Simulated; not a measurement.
# The vacancy V_Al in AlN (P6_3mc) at charge +1

One charge state (+1) of a vacancy in AlN (P6_3mc), run in a cell of 72 host atoms with 1 Al taken out.

Calculated with an electronic-structure code; plane-wave PAW DFT, r2SCAN; relaxation and single points of a defect supercell at fixed charge in a uniform background.

## 1. Starting point

The cell holds 71 atoms: 35 Al and 36 N. Cell: a = 9.320 Å, b = 9.320 Å, c = 9.956 Å, α = 90.0°, β = 90.0°, γ = 120.0°. It derives from AlN (space group P6_3mc). Nearest the centre at fractional (0.444, 0.556, 0.500): N11 at 1.89 Å, N42 at 1.89 Å, N34 at 1.89 Å, N39 at 1.90 Å, Al9 at 3.07 Å, Al40 at 3.07 Å, Al33 at 3.07 Å, Al13 at 3.07 Å. The cell carries charge +1.

As a file:

```xyz
71
Lattice="9.3196 0.0000 0.0000 -4.6598 8.0710 0.0000 0.0000 0.0000 9.9565" Properties=species:S:1:pos:R:3 pbc="T T T"
Al    1.5533    0.8968    2.4852
Al    0.0000    1.7936    4.9743
N     1.5533    0.8968    4.3848
N     0.0000    1.7936    1.8957
Al    1.5533    0.8968    7.4634
Al    0.0000    1.7936    9.9525
N     1.5533    0.8968    9.3631
N     0.0000    1.7936    6.8739
Al    0.0000    3.5871    2.4852
Al   -1.5533    4.4839    4.9743
N     0.0000    3.5871    4.3848
N    -1.5533    4.4839    1.8957
Al    0.0000    3.5871    7.4634
Al   -1.5533    4.4839    9.9525
N     0.0000    3.5871    9.3631
N    -1.5533    4.4839    6.8739
Al   -1.5533    6.2774    2.4852
Al   -3.1065    7.1742    4.9743
N    -1.5533    6.2774    4.3848
N    -3.1065    7.1742    1.8957
Al   -1.5533    6.2774    7.4634
Al   -3.1065    7.1742    9.9525
N    -1.5533    6.2774    9.3631
N    -3.1065    7.1742    6.8739
Al    4.6598    0.8968    2.4852
Al    3.1065    1.7936    4.9743
N     4.6598    0.8968    4.3848
N     3.1065    1.7936    1.8957
Al    4.6598    0.8968    7.4634
Al    3.1065    1.7936    9.9525
N     4.6598    0.8968    9.3631
N     3.1065    1.7936    6.8739
Al    3.1065    3.5871    2.4852
N     3.1065    3.5871    4.3848
N     1.5533    4.4839    1.8957
Al    3.1065    3.5871    7.4634
Al    1.5533    4.4839    9.9525
N     3.1065    3.5871    9.3631
N     1.5533    4.4839    6.8739
Al    1.5533    6.2774    2.4852
Al    0.0000    7.1742    4.9743
N     1.5533    6.2774    4.3848
N     0.0000    7.1742    1.8957
Al    1.5533    6.2774    7.4634
Al    0.0000    7.1742    9.9525
N     1.5533    6.2774    9.3631
N     0.0000    7.1742    6.8739
Al    7.7663    0.8968    2.4852
Al    6.2130    1.7936    4.9743
N     7.7663    0.8968    4.3848
N     6.2130    1.7936    1.8957
Al    7.7663    0.8968    7.4634
Al    6.2130    1.7936    9.9525
N     7.7663    0.8968    9.3631
N     6.2130    1.7936    6.8739
Al    6.2130    3.5871    2.4852
Al    4.6598    4.4839    4.9743
N     6.2130    3.5871    4.3848
N     4.6598    4.4839    1.8957
Al    6.2130    3.5871    7.4634
Al    4.6598    4.4839    9.9525
N     6.2130    3.5871    9.3631
N     4.6598    4.4839    6.8739
Al    4.6598    6.2774    2.4852
Al    3.1065    7.1742    4.9743
N     4.6598    6.2774    4.3848
N     3.1065    7.1742    1.8957
Al    4.6598    6.2774    7.4634
Al    3.1065    7.1742    9.9525
N     4.6598    6.2774    9.3631
N     3.1065    7.1742    6.8739
```

The host's dielectric constants go in as inputs: (4.49, 4.49, 4.72) for the electrons alone, (8.15, 8.15, 9.65) with the ions, computed on the host (DFPT, PBEsol, on the r2SCAN cell), and a cell off the functional's own equilibrium shifts the ionic part.

The cell's shortest repeat is 9.3 Å.

The run is spin-polarised, with the moment locked to 2 μB.

## 2. Relaxation, r2SCAN

Random displacements of about 0.05 Å break the site symmetry at the start, so that the relaxation can reach a distorted minimum if there is one. Forces are taken at one point at (¼, ¼, ¼). The cell holds 1 electron fewer than the neutral one, with a uniform background that keeps it neutral on the whole. The moment is locked at 2 μB to get this spin state; other moments, where tried, are runs of their own.

Contents of qp1_M2.relax/input.yaml:

```yaml
crystal:
  lattice:
    - [9.31956554, 9.0e-08, 0.0]
    - [-4.65978284, 8.07098046, 0.0]
    - [0.0, 0.0, 9.95647772]
  atoms:
    - { symbol: Al, position: [0.22222222, 0.11111111, 0.24960167] }
    - { symbol: Al, position: [0.11111111, 0.22222222, 0.49960167] }
    - { symbol: "N", position: [0.22222222, 0.11111111, 0.44039833] }
    - { symbol: "N", position: [0.11111111, 0.22222222, 0.19039833] }
    - { symbol: Al, position: [0.22222222, 0.11111111, 0.74960167] }
    - { symbol: Al, position: [0.11111111, 0.22222222, 0.99960167] }
    - { symbol: "N", position: [0.22222222, 0.11111111, 0.94039833] }
    - { symbol: "N", position: [0.11111111, 0.22222222, 0.69039833] }
    - { symbol: Al, position: [0.22222222, 0.44444444, 0.24960167] }
    - { symbol: Al, position: [0.11111111, 0.55555556, 0.49960167] }
    - { symbol: "N", position: [0.22222222, 0.44444444, 0.44039833] }
    - { symbol: "N", position: [0.11111111, 0.55555556, 0.19039833] }
    - { symbol: Al, position: [0.22222222, 0.44444444, 0.74960167] }
    - { symbol: Al, position: [0.11111111, 0.55555556, 0.99960167] }
    - { symbol: "N", position: [0.22222222, 0.44444444, 0.94039833] }
    - { symbol: "N", position: [0.11111111, 0.55555556, 0.69039833] }
    - { symbol: Al, position: [0.22222222, 0.77777778, 0.24960167] }
    - { symbol: Al, position: [0.11111111, 0.88888889, 0.49960167] }
    - { symbol: "N", position: [0.22222222, 0.77777778, 0.44039833] }
    - { symbol: "N", position: [0.11111111, 0.88888889, 0.19039833] }
    - { symbol: Al, position: [0.22222222, 0.77777778, 0.74960167] }
    - { symbol: Al, position: [0.11111111, 0.88888889, 0.99960167] }
    - { symbol: "N", position: [0.22222222, 0.77777778, 0.94039833] }
    - { symbol: "N", position: [0.11111111, 0.88888889, 0.69039833] }
    - { symbol: Al, position: [0.55555556, 0.11111111, 0.24960167] }
    - { symbol: Al, position: [0.44444444, 0.22222222, 0.49960167] }
    - { symbol: "N", position: [0.55555556, 0.11111111, 0.44039833] }
    - { symbol: "N", position: [0.44444444, 0.22222222, 0.19039833] }
    - { symbol: Al, position: [0.55555556, 0.11111111, 0.74960167] }
    - { symbol: Al, position: [0.44444444, 0.22222222, 0.99960167] }
    - { symbol: "N", position: [0.55555556, 0.11111111, 0.94039833] }
    - { symbol: "N", position: [0.44444444, 0.22222222, 0.69039833] }
    - { symbol: Al, position: [0.55555556, 0.44444444, 0.24960167] }
    - { symbol: "N", position: [0.55555556, 0.44444444, 0.44039833] }
    - { symbol: "N", position: [0.44444444, 0.55555556, 0.19039833] }
    - { symbol: Al, position: [0.55555556, 0.44444444, 0.74960167] }
    - { symbol: Al, position: [0.44444444, 0.55555556, 0.99960167] }
    - { symbol: "N", position: [0.55555556, 0.44444444, 0.94039833] }
    - { symbol: "N", position: [0.44444444, 0.55555556, 0.69039833] }
    - { symbol: Al, position: [0.55555556, 0.77777778, 0.24960167] }
    - { symbol: Al, position: [0.44444444, 0.88888889, 0.49960167] }
    - { symbol: "N", position: [0.55555556, 0.77777778, 0.44039833] }
    - { symbol: "N", position: [0.44444444, 0.88888889, 0.19039833] }
    - { symbol: Al, position: [0.55555556, 0.77777778, 0.74960167] }
    - { symbol: Al, position: [0.44444444, 0.88888889, 0.99960167] }
    - { symbol: "N", position: [0.55555556, 0.77777778, 0.94039833] }
    - { symbol: "N", position: [0.44444444, 0.88888889, 0.69039833] }
    - { symbol: Al, position: [0.88888889, 0.11111111, 0.24960167] }
    - { symbol: Al, position: [0.77777778, 0.22222222, 0.49960167] }
    - { symbol: "N", position: [0.88888889, 0.11111111, 0.44039833] }
    - { symbol: "N", position: [0.77777778, 0.22222222, 0.19039833] }
    - { symbol: Al, position: [0.88888889, 0.11111111, 0.74960167] }
    - { symbol: Al, position: [0.77777778, 0.22222222, 0.99960167] }
    - { symbol: "N", position: [0.88888889, 0.11111111, 0.94039833] }
    - { symbol: "N", position: [0.77777778, 0.22222222, 0.69039833] }
    - { symbol: Al, position: [0.88888889, 0.44444444, 0.24960167] }
    - { symbol: Al, position: [0.77777778, 0.55555556, 0.49960167] }
    - { symbol: "N", position: [0.88888889, 0.44444444, 0.44039833] }
    - { symbol: "N", position: [0.77777778, 0.55555556, 0.19039833] }
    - { symbol: Al, position: [0.88888889, 0.44444444, 0.74960167] }
    - { symbol: Al, position: [0.77777778, 0.55555556, 0.99960167] }
    - { symbol: "N", position: [0.88888889, 0.44444444, 0.94039833] }
    - { symbol: "N", position: [0.77777778, 0.55555556, 0.69039833] }
    - { symbol: Al, position: [0.88888889, 0.77777778, 0.24960167] }
    - { symbol: Al, position: [0.77777778, 0.88888889, 0.49960167] }
    - { symbol: "N", position: [0.88888889, 0.77777778, 0.44039833] }
    - { symbol: "N", position: [0.77777778, 0.88888889, 0.19039833] }
    - { symbol: Al, position: [0.88888889, 0.77777778, 0.74960167] }
    - { symbol: Al, position: [0.77777778, 0.88888889, 0.99960167] }
    - { symbol: "N", position: [0.88888889, 0.77777778, 0.94039833] }
    - { symbol: "N", position: [0.77777778, 0.88888889, 0.69039833] }
  host:
    repeats: [3, 3, 2]
    atoms:
      - { symbol: Al, position: [0.66666667, 0.33333333, 0.49920333] }
      - { symbol: Al, position: [0.33333333, 0.66666667, 0.99920333] }
      - { symbol: "N", position: [0.66666667, 0.33333333, 0.88079667] }
      - { symbol: "N", position: [0.33333333, 0.66666667, 0.38079667] }
total_charge: 1
basis:
  ecutwfc: 500
  xc_grid: 2
hamiltonian:
  xc: r2scan
  pseudopotentials: { kind: paw, paw: { folder: soft_1 } }
kpoints:
  mp_grid: { grid: [1, 1, 1], shift: [0.25, 0.25, 0.25] }
magnetization:
  spin_polarized: true
  initial_magnetization: 2
  spin_locking: { lock_magnetization: hard }
scf:
  occupations: { method: fixed }
  max_iter: 100
output:
  forces: true
  charged_corrections:
    epsilon: [4.49, 4.49, 4.72]
    static_epsilon: [8.15, 8.15, 9.65]
    defect_position: [0.444444, 0.555556, 0.499602]
relax:
  f_tol: 0.02
  max_steps: 80
  random_displacement: { amplitude: 0.05, seed: 5769 }
checkpoint:
  write: "../qp1_M2.relax.run"
  compress: false
  write_wavefunctions: true
  write_every: 100000
```

On the command line:

```sh
$ dft run input.yaml --threads 4 --pin off --max-ram 15073MiB --backend cpu --events-out ev --progress --plain --runs-dir out
```

Numbers of over 12 decimals in the logs are rounded to 6 here.

Log:

```text
[... repeated set-up lines and file paths are left out, and long positions are rounded to six places ...]
Warning: This run holds its total moment fixed (magnetization.spin_locking.lock_magnetization: hard) and mixes its density by anderson or broyden (scf.mixing.algorithm, typed or taken by auto). [...]
Engine: dft, aarch64-unknown-linux-gnu
Pseudopotentials: kind: paw
Pseudopotential: Al, paw, valence charge 3, recommended cutoff 500 eV (meta_gga), soft_1/Al.paw
Pseudopotential: N, paw, valence charge 5, recommended cutoff 500 eV (meta_gga), soft_1/N.paw
Functional definition: r2SCAN
  parameter k0 = 0.174
  parameter k1 = 0.065
  parameter a1 = 4.9479
  exchange = r2scan_x(k0 = k0, k1 = k1, a1 = a1)
  correlation = r2scan_c
Crystal: 71 atoms, lattice volume = 748.907 Å³
Basis set: ecut = 500 eV, 18913 PW (Γ), exchange–correlation on 144×144×150 points (8 copies of the dense FFT grid, shifted against one another)
Bands: 214, of which v1, the nominal top of the filled ones, is band 142 counted from 1 (141 counted from 0)
Symmetry: 1 space group operations
k-points: 1
Non-local potential: Al, projectors of the file, l = 0: 2, l = 1: 2, l = 2: 1
Non-local potential: N, projectors of the file, l = 0: 2, l = 1: 2, l = 2: 1
PAW form: soft (Blöchl's): semilocal exchange-correlation on the pseudo side does not see the compensation charge
PAW frozen core: Al, regenerated for the run's functional (the file was generated under x = pbe(κ = 0.804, μ = 0.219515), c = pbe(β = 0.066725))
PAW frozen core: N, regenerated for the run's functional (the file was generated under x = pbe(κ = 0.804, μ = 0.219515), c = pbe(β = 0.066725))
PAW one-centre angular grid: Al, 302 points (default); XC on 160 Gauss nodes
PAW one-centre angular grid: N, 302 points (default); XC on 160 Gauss nodes
Initial density: superposition of atomic densities (chi_scale 0.1, normalization cell, long waves kept (reshape's long-wave potential 0.16 eV rms))
Starting moments: Σ|m| = 2 μB on 71 of 71 sites
Initial wavefunctions: pseudopotential atomic-orbital guess
Functional: x = r2scan, c = r2scan; τ floored in thin density (d = 2e-4 eV/Å³)
SCF iter   1: F=—  HF=-32917.912152 eV  |F-HF|=—  |Δ(HF+E_count)|=         —  Δρ=7.10e-2 (↑6.84e-2 ↓7.10e-2)  dr2=1.74e2  dr2_τ=4.81e0  dr2_m=7.56e-1  M=2.000 μB ∫|m|=2.023 μB  β_m=1.20  ethr=3.10e-3  ⟨swp⟩=5.0  Hψ=1396  notcnv=0  defer=138
preconditioner: auto → Resta (q_TF=auto, 2.321 Å⁻¹)  ε∞=3.3  [insulator: Δε(μ)=0.117 eV  Ē_g=15.163 eV  n_scr=144 (ndim 8)  ℏωp=22.9 eV  f_vac=0.000  ε∞_Penn≈3.3]
spin=Collinear: Resta preconditioning applied to the charge; magnetization (m = ρ↑ − ρ↓) channel mixes plain (no charge-response kernel on spin).
SCF iter   2: F=—  HF=-32883.963045 eV  |F-HF|=—  |Δ(HF+E_count)|=    3.39e1  Δρ=3.70e-2 (↑3.70e-2 ↓3.63e-2)  dr2=4.92e1  dr2_τ=4.71e-1  dr2_m=1.64e-1  M=2.000 μB ∫|m|=2.394 μB  β_m=1.20  ethr=3.10e-3  ⟨swp⟩=3.0  Hψ=738  notcnv=0  defer=140  κ⁻¹=1.0e0(r=1)
SCF iter   3: F=—  HF=-32880.270351 eV  |F-HF|=—  |Δ(HF+E_count)|=    3.69e0  Δρ=2.34e-2 (↑2.34e-2 ↓2.28e-2)  dr2=1.70e1  dr2_τ=3.82e-1  dr2_m=2.93e-2  M=2.000 μB ∫|m|=2.377 μB  β_m=1.20  ethr=3.10e-3  ⟨swp⟩=3.0  Hψ=657  notcnv=0  defer=139  κ⁻¹=5.0e-1(r=2)
SCF iter   4: F=—  HF=-32879.873427 eV  |F-HF|=—  |Δ(HF+E_count)|=   3.97e-1  Δρ=1.69e-2 (↑1.69e-2 ↓1.51e-2)  dr2=5.58e0  dr2_τ=6.48e-2  dr2_m=5.53e-2  M=2.000 μB ∫|m|=2.841 μB  β_m=1.20  ethr=3.10e-3  ⟨swp⟩=2.5  Hψ=514  notcnv=0  defer=140  κ⁻¹=5.6e-2(r=3)
SCF iter   5: F=—  HF=-32880.117593 eV  |F-HF|=—  |Δ(HF+E_count)|=   2.44e-1  Δρ=1.27e-2 (↑1.27e-2 ↓1.18e-2)  dr2=2.81e0  dr2_τ=5.57e-2  dr2_m=5.29e-2  M=2.000 μB ∫|m|=2.714 μB  β_m=1.20  ethr=1.97e-3  ⟨swp⟩=2.0  Hψ=406  notcnv=0  defer=138  κ⁻¹=2.4e-2(r=4)
SCF iter   6: F=—  HF=-32880.432993 eV  |F-HF|=—  |Δ(HF+E_count)|=   3.15e-1  Δρ=7.89e-3 (↑7.89e-3 ↓7.44e-3)  dr2=1.05e0  dr2_τ=1.74e-2  dr2_m=9.29e-2  M=2.000 μB ∫|m|=3.325 μB  β_m=1.20  ethr=9.90e-4  ⟨swp⟩=2.0  Hψ=408  notcnv=0  defer=138  κ⁻¹=3.7e-3(r=5)
SCF iter   7: F=—  HF=-32880.705269 eV  |F-HF|=—  |Δ(HF+E_count)|=   2.72e-1  Δρ=3.59e-3 (↑3.59e-3 ↓2.06e-3)  dr2=3.93e-1  dr2_τ=3.85e-3  dr2_m=1.27e-2  M=2.000 μB ∫|m|=3.959 μB  β_m=1.20  ethr=3.70e-4  ⟨swp⟩=3.5  Hψ=584  notcnv=0  defer=139  κ⁻¹=1.2e-3(r=6)
SCF iter   8: F=—  HF=-32880.747160 eV  |F-HF|=—  |Δ(HF+E_count)|=   4.19e-2  Δρ=1.79e-3 (↑1.79e-3 ↓1.40e-3)  dr2=1.66e-1  dr2_τ=1.14e-3  dr2_m=1.20e-3  M=2.000 μB ∫|m|=4.018 μB  β_m=1.20  ethr=1.38e-4  ⟨swp⟩=2.5  Hψ=663  notcnv=0  defer=140  κ⁻¹=3.0e-4(r=7)
SCF iter   9: F=—  HF=-32880.779621 eV  |F-HF|=—  |Δ(HF+E_count)|=   3.25e-2  Δρ=1.06e-3 (↑1.06e-3 ↓7.98e-4)  dr2=5.21e-2  dr2_τ=3.24e-4  dr2_m=5.25e-4  M=2.000 μB ∫|m|=4.015 μB  β_m=1.20  ethr=5.83e-5  ⟨swp⟩=2.5  Hψ=518  notcnv=0  defer=140  κ⁻¹=5.8e-5(r=8)
SCF iter  10: F=—  HF=-32880.789045 eV  |F-HF|=—  |Δ(HF+E_count)|=   9.42e-3  Δρ=5.02e-4 (↑5.02e-4 ↓4.07e-4)  dr2=1.07e-2  dr2_τ=7.83e-5  dr2_m=1.89e-4  M=2.000 μB ∫|m|=4.022 μB  β_m=1.20  ethr=1.83e-5  ⟨swp⟩=3.0  Hψ=550  notcnv=0  defer=140  κ⁻¹=2.9e-5(r=8)
[...]
relax step   5: F+E_penalty+E_count = -32883.59663999 eV  Δ(F+E_penalty+E_count) = -3.387e-4 eV  max|allowed force component| = 1.022e-2 eV/Å  Δτ_max = 0.0033 Å  (7 SCF iters, accepted)
NSCF: frozen V_eff on 1 k-points
the band table was solved once a step of the walk had ended and its energy, with any forces and stress, was formed, with the checks that follow a solve (2375 applications of the Hamiltonian). They found nothing against the state; [...]
iter 1 solved again at ethr=6.00e-12 eV; its pass at ethr=3.10e-3 eV (dr2=1.70e-8 eV) is discarded
SCF iter   1: F=—  HF=-32883.596640 eV  |F-HF|=—  |Δ(HF+E_count)|=         —  Δρ=1.08e-6 (↑1.08e-6 ↓1.08e-6)  dr2=1.70e-8  dr2_τ=2.92e-10  dr2_m=6.26e-10  M=2.000 μB ∫|m|=4.109 μB  β_m=1.20  ethr=6.00e-12  ⟨swp⟩=1.0  Hψ=1196  notcnv=0
SCF iter   2: F=-32883.596640 eV  HF=-32883.596640 eV  |F-HF|=9.87e-9  |Δ(HF+E_count)|=   1.05e-8  Δρ=7.77e-7 (↑7.69e-7 ↓7.77e-7)  dr2=9.77e-9  dr2_τ=1.31e-10  dr2_m=3.79e-11  M=2.000 μB ∫|m|=4.109 μB  ethr=5.98e-12  ⟨swp⟩=2.5  Hψ=722  notcnv=0
SCF 6 converged in 2 iterations: F = -32883.596640 eV  dr2 = 9.77e-9
NSCF: frozen V_eff on 1 k-points
the band table was solved once a step of the walk had ended and its energy, with any forces and stress, was formed, with the checks that follow a solve (1588 applications of the Hamiltonian). They found nothing against the state; [...]
SCF converged after 2 iterations
Stability not checked: this state was not tested for a lower state beside it, because the mixer in use, unlike msr1, does not test its closes by its own steps (another_mixer; see scf.mixing.algorithm and scf.lower_state_search)
Magnetization: 2.0000 μB (143.0000 up, 141.0000 down)
Absolute magnetization: 4.1171 μB (∫|ρ↑−ρ↓|, with the PAW one-centre terms)
Spin contamination: 0.9383 ħ² per cell (⟨S²⟩ above its minimum at these occupations)
Per-site moments (μB) at R_I (Å): [(0.000126595, 0.776678), (-0.000416329, 0.769831), (0.000447126, 0.769831), [... 68 left out ...]
Free energy (F): -32883.596640 eV
Harris-Foulkes:  -32883.596640 eV  (|F-HF|=9.87e-9)
Internal energy: -32883.596640 eV  (E = F + TS)
E sigma→0 (E₀):  -32883.596640 eV
Fermi energy:    6.385152 (↑ 6.381536, ↓ 6.385152) eV
--- Per-component energies (eV) ---
  E_band       = 319.497778
  E_kinetic    = 5631.522520
  E_local      = -7811.113329  (includes V_loc(G=0)·N_el)
  E_nonlocal   = 1565.702819
  E_hartree    = 2891.275058
  E_xc         = -3417.097264
  E_vxc        = -4191.205015  (∫ρ·V_xc dr)
  E_paw        = -21303.756259  (= ΣΔE_a)
  E_vpaw       = -881.936503  (= ΣTr[D̂ρ^β])
  E_aug_tail   = 0.000338  (compensation charges beyond the density's cutoff)
  E_vtau       = 223.977254  (kinetic-family band-sum trace: ∫τ·v_τ [+ j·A + Jᵃ·Aᵃ] dr)
  E_ewald      = -10436.962405
  E_core_change = -3.168116  (= ΣΔE_core)
  E_smearing   = -0.000000  (= −TS)
  E_closure    = 0.000000  (closes the sum)
  E_deformation_potential = 16.908889  (in the stress; not in F)
  Σ components = -32883.596640   (vs F -32883.596640, Δ=0.00e0)
--- Forces (eV/Å), atoms counted from 1 ---
  atom   1  Al     0.00107190    -0.00104628     0.00106878
  atom   2  Al    -0.00873690     0.00154860     0.00005920
  [... 6 atoms left out ...]
  atom   9  Al     0.00100706    -0.00248271     0.00154916
  [... 1 atom left out ...]
  atom  11  N      0.00546449    -0.00830001    -0.00189928
  [... 1 atom left out ...]
  atom  13  Al     0.00164187     0.00338112     0.00170352
  [... 19 atoms left out ...]
  atom  33  Al     0.00339793    -0.00452068     0.00003361
  atom  34  N      0.00276030    -0.00257039    -0.00454715
  [... 1 atom left out ...]
  atom  36  Al     0.00425274     0.00366047    -0.00144235
  [... 2 atoms left out ...]
  atom  39  N     -0.00377448    -0.00057899     0.00277717
  atom  40  Al    -0.00062592    -0.00251128    -0.00059078
  [... 1 atom left out ...]
  atom  42  N      0.00506613    -0.00589838     0.00291166
  [... 1 atom left out ...]
  atom  44  Al     0.00275288    -0.00135768    -0.00336343
  [... 27 atoms left out ...]
  max |Σ_I F_I| component: 1.34e-2 eV/Å
--- Charged-cell corrections in eV (Makov–Payne, q = +1.000 e, ε = [8.150, 8.150, 9.650]) ---
  F (periodic)     = -32883.596640  (uncorrected; the corrections below are reported, never added to it)
  E_corr1          = +0.262777  (monopole, q²α_M/2ε̄L, of the cell on which ε is isotropic)
  F Makov-Payne    = -32883.333862  (F + E_corr1; no measured alignment; for a localised charge, not one spread in a band: unchecked)
  no potential alignment in this run, which stands beside a crystal: run the host's input off dft write-host-input, and read the two finished runs by dft place-levels (neither reads a slab, a wire or a sheet, whose cell leaves a vacuum)
--- Band table (eV) ---
  k-point 0 ↑: bands = ["-9.0684", "-8.8271", "-8.7180", "-8.5966", [... 206 left out ...] "17.6088", "17.6314", "17.7284", "17.7782"]
  k-point 0 ↓: bands = ["-8.9910", "-8.7449", "-8.6209", "-8.5346", [... 206 left out ...] "17.6234", "17.6804", "17.7900", "17.8407"]
--- Relaxed structure (5 steps of the walk, 5 accepted, 0 SCFs on fresh bases) ---
  F+E_penalty+E_count = -32883.59663999 eV   max|allowed force component| = 1.022e-2 eV/Å
  atoms:
    - { symbol: Al, position: [0.221821, 0.110786, 0.248795] }
    - { symbol: Al, position: [0.108842, 0.216112, 0.502091] }
    [... 6 atoms left out ...]
    - { symbol: Al, position: [0.221516, 0.443978, 0.243778] }
    [... 1 atom left out ...]
    - { symbol: N, position: [0.193168, 0.430076, 0.432333] }
    [... 1 atom left out ...]
    - { symbol: Al, position: [0.215566, 0.440853, 0.750965] }
    [... 19 atoms left out ...]
    - { symbol: Al, position: [0.555218, 0.444189, 0.244136] }
    - { symbol: N, position: [0.568387, 0.431095, 0.433291] }
    [... 1 atom left out ...]
    - { symbol: Al, position: [0.558624, 0.440864, 0.751437] }
    [... 2 atoms left out ...]
    - { symbol: N, position: [0.444541, 0.554900, 0.714894] }
    - { symbol: Al, position: [0.555462, 0.777902, 0.243727] }
    [... 1 atom left out ...]
    - { symbol: N, position: [0.569556, 0.806404, 0.432252] }
    [... 1 atom left out ...]
    - { symbol: Al, position: [0.558606, 0.783879, 0.751088] }
    [... 27 atoms left out ...]
```

Wall time 2.3 min (4 threads of Arm Neoverse V2, shared host); peak memory 2.6 GiB; 9 min of CPU time.

[end of part 1 of 2]

[Logs are printed without paths, hosts, clocks, repeated set-up lines and the standing remarks that a program may print on its own settings, such as how far it seeks lower states.]

[Hosts, paths, dates, database ids (printed as entryN), source tags and the programs' standing remarks are cut or masked in the printed files.]

[A defect's name tells the site on which it was built; relaxed atoms can leave that site.]

[For some hosts the program warned that the k-mesh of the response run may be too coarse for force constants and the static dielectric constant; such warnings are not shown here.]
